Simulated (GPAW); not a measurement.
# How MgTe absorbs and reflects light, part 2 of 2

Wanted: where MgTe starts to absorb, how strongly, and its refractive index.

GPAW 26.7.0; DFT, PBE, plane-wave PAW (GPAW data sets), scalar-relativistic, RPA, optical limit.

So far. Step 2 (Ground state): There is a gap, 2.57 eV on this mesh (points off the mesh can give less), so no carriers' term is needed.

## 4. Dielectric function, RPA (continued)

Re ε against photon energy:

| photon energy (eV) | E ∥ x | E ∥ z |
| --- | --- | --- |
| 0.0 | 4.91 | 5.07 |
| 0.5 | 4.95 | 5.11 |
| 1.0 | 5.06 | 5.24 |
| 1.5 | 5.28 | 5.49 |
| 2.0 | 5.64 | 5.92 |
| 2.5 | 6.29 | 6.65 |
| 3.0 | 7.06 | 7.71 |
| 3.5 | 8.37 | 8.46 |
| 4.0 | 9.51 | 10.7 |
| 4.5 | 6.26 | 6.41 |
| 5.0 | 2.85 | 0.994 |
| 5.5 | 0.251 | -0.213 |
| 6.0 | -0.372 | 0.110 |
| 6.5 | -0.456 | -0.126 |
| 7.0 | -0.723 | -1.21 |
| 7.5 | -0.850 | -1.70 |
| 8.0 | -1.31 | -0.792 |
| 8.5 | -1.36 | -1.60 |
| 9.0 | -0.956 | -1.03 |
| 9.5 | -1.30 | -0.991 |
| 10.0 | -0.888 | -0.701 |
| 10.5 | -0.596 | -0.654 |
| 11.0 | -0.496 | -0.425 |
| 11.5 | -0.396 | -0.414 |
| 12.0 | -0.155 | -0.114 |
| 12.5 | -6.1e-4 | -0.0757 |
| 13.0 | 0.141 | 0.0100 |
| 13.5 | 0.143 | 0.111 |

The refractive index n and extinction k by photon energy:

| photon energy (eV) | n, E ∥ x | k, E ∥ x | n, E ∥ z | k, E ∥ z |
| --- | --- | --- | --- | --- |
| 0 | 2.22 | 0 | 2.25 | 0 |
| 1 | 2.25 | 0.0108 | 2.29 | 0.0119 |
| 2 | 2.38 | 0.0302 | 2.43 | 0.0365 |
| 3 | 2.66 | 0.117 | 2.79 | 0.223 |
| 4 | 3.18 | 0.768 | 3.40 | 0.962 |
| 5 | 2.33 | 1.60 | 1.98 | 1.71 |
| 6 | 1.72 | 1.83 | 1.59 | 1.55 |
| 7 | 1.38 | 1.62 | 1.32 | 1.72 |
| 8 | 1.05 | 1.55 | 1.13 | 1.44 |
| 9 | 0.795 | 1.26 | 0.635 | 1.20 |
| 10 | 0.568 | 1.10 | 0.607 | 1.03 |
| 11 | 0.466 | 0.845 | 0.497 | 0.820 |
| 12 | 0.423 | 0.577 | 0.462 | 0.572 |
| 13 | 0.565 | 0.422 | 0.501 | 0.491 |

Values under the direct gap are tails of Lorentzian lines. Im ε, E ∥ x against photon energy; read off at these points:

| photon energy (eV) | without local fields | with local fields |
| --- | --- | --- |
| 0.00 | 0 | 0 |
| 0.50 | 0.0296 | 0.0224 |
| 1.00 | 0.0639 | 0.0484 |
| 1.50 | 0.110 | 0.0837 |
| 2.00 | 0.187 | 0.143 |
| 2.50 | 0.412 | 0.334 |
| 3.00 | 0.780 | 0.621 |
| 3.50 | 2.36 | 1.85 |
| 4.00 | 6.69 | 4.88 |
| 4.50 | 15.3 | 11.2 |
| 5.00 | 10.6 | 7.46 |
| 5.27 | 12.5 | 8.64 |
| 5.50 | 9.77 | 7.29 |
| 6.00 | 8.21 | 6.31 |
| 6.50 | 6.40 | 4.63 |
| 7.00 | 5.14 | 4.49 |
| 7.50 | 4.24 | 4.14 |
| 8.00 | 2.85 | 3.24 |
| 8.50 | 1.88 | 2.29 |
| 9.00 | 1.71 | 2.00 |
| 9.50 | 1.04 | 1.46 |
| 10.00 | 0.928 | 1.25 |
| 10.50 | 0.835 | 1.03 |
| 11.00 | 0.638 | 0.787 |
| 11.50 | 0.502 | 0.632 |
| 12.00 | 0.461 | 0.488 |
| 12.50 | 0.475 | 0.467 |
| 13.00 | 0.525 | 0.477 |
| 13.50 | 0.453 | 0.486 |

The reflectivity at normal incidence has structure finer than the step of the table below, so its rows give means over 0.25 eV, whole bins alone (the curve runs from 0 to 14.0 eV). Peaks (eV: height): E ∥ x 4.561: 38.7, 5.367: 37.1, 8.330: 39.5, 9.483: 44.2, 10.808: 37.4; E ∥ z 4.700: 40.4, 5.466: 37.2, 7.554: 40.5, 8.767: 45.2, 9.549: 37.8, 11.710: 36.8.

The reflectivity at normal incidence by photon energy; means over each step:

| photon energy (eV) | E ∥ x (%) | E ∥ z (%) |
| --- | --- | --- |
| 0.25 | 14.3 | 14.9 |
| 0.50 | 14.4 | 15.0 |
| 0.75 | 14.6 | 15.1 |
| 1.00 | 14.8 | 15.4 |
| 1.25 | 15.1 | 15.7 |
| 1.50 | 15.5 | 16.1 |
| 1.75 | 16.0 | 16.7 |
| 2.00 | 16.6 | 17.4 |
| 2.25 | 17.4 | 18.4 |
| 2.50 | 18.5 | 19.5 |
| 2.75 | 19.3 | 20.2 |
| 3.00 | 20.7 | 22.3 |
| 3.25 | 22.6 | 21.9 |
| 3.50 | 24.4 | 24.3 |
| 3.75 | 27.0 | 29.2 |
| 4.00 | 29.7 | 33.1 |
| 4.25 | 33.0 | 35.0 |
| 4.50 | 37.7 | 37.7 |
| 4.75 | 34.1 | 39.7 |
| 5.00 | 31.7 | 33.2 |
| 5.25 | 34.5 | 32.8 |
| 5.50 | 35.9 | 36.1 |
| 5.75 | 33.1 | 33.3 |
| 6.00 | 35.5 | 30.6 |
| 6.25 | 34.8 | 30.3 |
| 6.50 | 32.1 | 32.6 |
| 6.75 | 31.5 | 34.4 |
| 7.00 | 33.6 | 36.4 |
| 7.25 | 32.9 | 36.1 |
| 7.50 | 33.8 | 39.4 |
| 7.75 | 36.4 | 33.5 |
| 8.00 | 36.4 | 31.7 |
| 8.25 | 39.0 | 37.3 |
| 8.50 | 38.8 | 41.3 |
| 8.75 | 36.9 | 44.0 |
| 9.00 | 34.2 | 38.4 |
| 9.25 | 36.7 | 33.1 |
| 9.50 | 42.9 | 36.5 |
| 9.75 | 38.2 | 36.2 |
| 10.00 | 38.1 | 34.0 |
| 10.25 | 38.0 | 34.5 |
| 10.50 | 34.2 | 35.1 |
| 10.75 | 36.5 | 35.0 |
| 11.00 | 35.2 | 32.0 |
| 11.25 | 34.5 | 31.1 |
| 11.50 | 35.4 | 33.9 |
| 11.75 | 34.4 | 34.7 |
| 12.00 | 28.5 | 25.7 |
| 12.25 | 23.8 | 22.9 |
| 12.50 | 20.4 | 22.8 |
| 12.75 | 16.9 | 20.5 |
| 13.00 | 14.2 | 19.6 |
| 13.25 | 13.5 | 18.7 |
| 13.50 | 13.7 | 16.1 |
| 13.75 | 13.5 | 15.9 |

Optical constants at common wavelengths, from n + ik = √ε:

| wavelength (nm) | n x | k x | R (%) x | 1/α x | n z | k z | R (%) z | 1/α z |
| --- | --- | --- | --- | --- | --- | --- | --- | --- |
| 633 | 2.37 | 0.029 | 16.5 | 1.7 µm | 2.42 | 0.035 | 17.3 | 1.5 µm |
| 532 | 2.45 | 0.046 | 17.7 | 912 nm | 2.53 | 0.068 | 18.8 | 624 nm |
| 450 | 2.56 | 0.127 | 19.3 | 283 nm | 2.62 | 0.125 | 20.2 | 286 nm |
| 405 | 2.70 | 0.130 | 21.2 | 248 nm | 2.80 | 0.291 | 22.9 | 111 nm |
| 365 | 2.85 | 0.272 | 23.4 | 107 nm | 2.79 | 0.227 | 22.6 | 128 nm |
| 308 | 3.19 | 0.793 | 29.8 | 31 nm | 3.41 | 1.016 | 33.4 | 24 nm |
| 248 | 2.33 | 1.603 | 31.8 | 12 nm | 1.98 | 1.712 | 32.9 | 12 nm |

Below the direct gap, k and the depth come from the tails of the Lorentzian lines, not from transitions.

Rows near the edge hang on the gap, which this functional as a rule makes too small, and phonon-assisted absorption is left out.

At 1064 nm the birefringence n(z) − n(x) is +0.041: the crystal is uniaxial positive at this level.

## 5. Summary of results

| Property | Result |
| --- | --- |
| electronic dielectric constant ε∞, mean over x, y and z (by symmetry where fewer were run) (RPA) | 4.96 |
| main peak of Im epsilon, first axis | 4.52 eV |

**Reading.** At this level (PBE, RPA) MgTe has a mean ε∞ = 4.96 and n = 2.24 at 1550 nm (E ∥ x), and Im ε peaks at 4.5 eV (E ∥ x). On the mesh the gap is 2.57 eV and the least direct gap 2.57 eV. Local fields change the static value along x from 5.91 to 4.91 (-17 %). Distinct maxima of Im ε, read by a parabola through the highest points, lie at 4.52 eV (11) and 5.31 eV (8.7) for E ∥ x. The static values by axis are 4.91 (x), 5.07 (z). At 1064 nm the birefringence n(z) − n(x) is +0.041: the crystal is uniaxial positive at this level. Excitons and phonon-assisted transitions are missing; PBE gaps are as a rule too small, which pulls the onset down and ε∞ up. Spin-orbit coupling is left out although heavy atoms are present. The sum runs over mesh points, so small or evenly spaced maxima can still be ripples of the mesh.

Measured cost of the runs behind these results (GPAW, PBE, MgTe, 4 atoms, cutoff 500 eV), all on 1 thread of Arm Neoverse V2, shared host:

| run | k-mesh | local-field cutoff | wall time |
| --- | --- | --- | --- |
| SCF | 6×6×3 | – | 18 s |
| states at fixed density | 9×9×4 | – | 6.3 min |
| dielectric function | 9×9×4 | 50 eV | 35 s |

Each time is that of one step. Some steps read the files of earlier runs, which need not all be listed here.

[Hosts, paths, dates, database ids (printed as entryN), source tags and the programs' standing remarks are cut or masked in the printed files.]
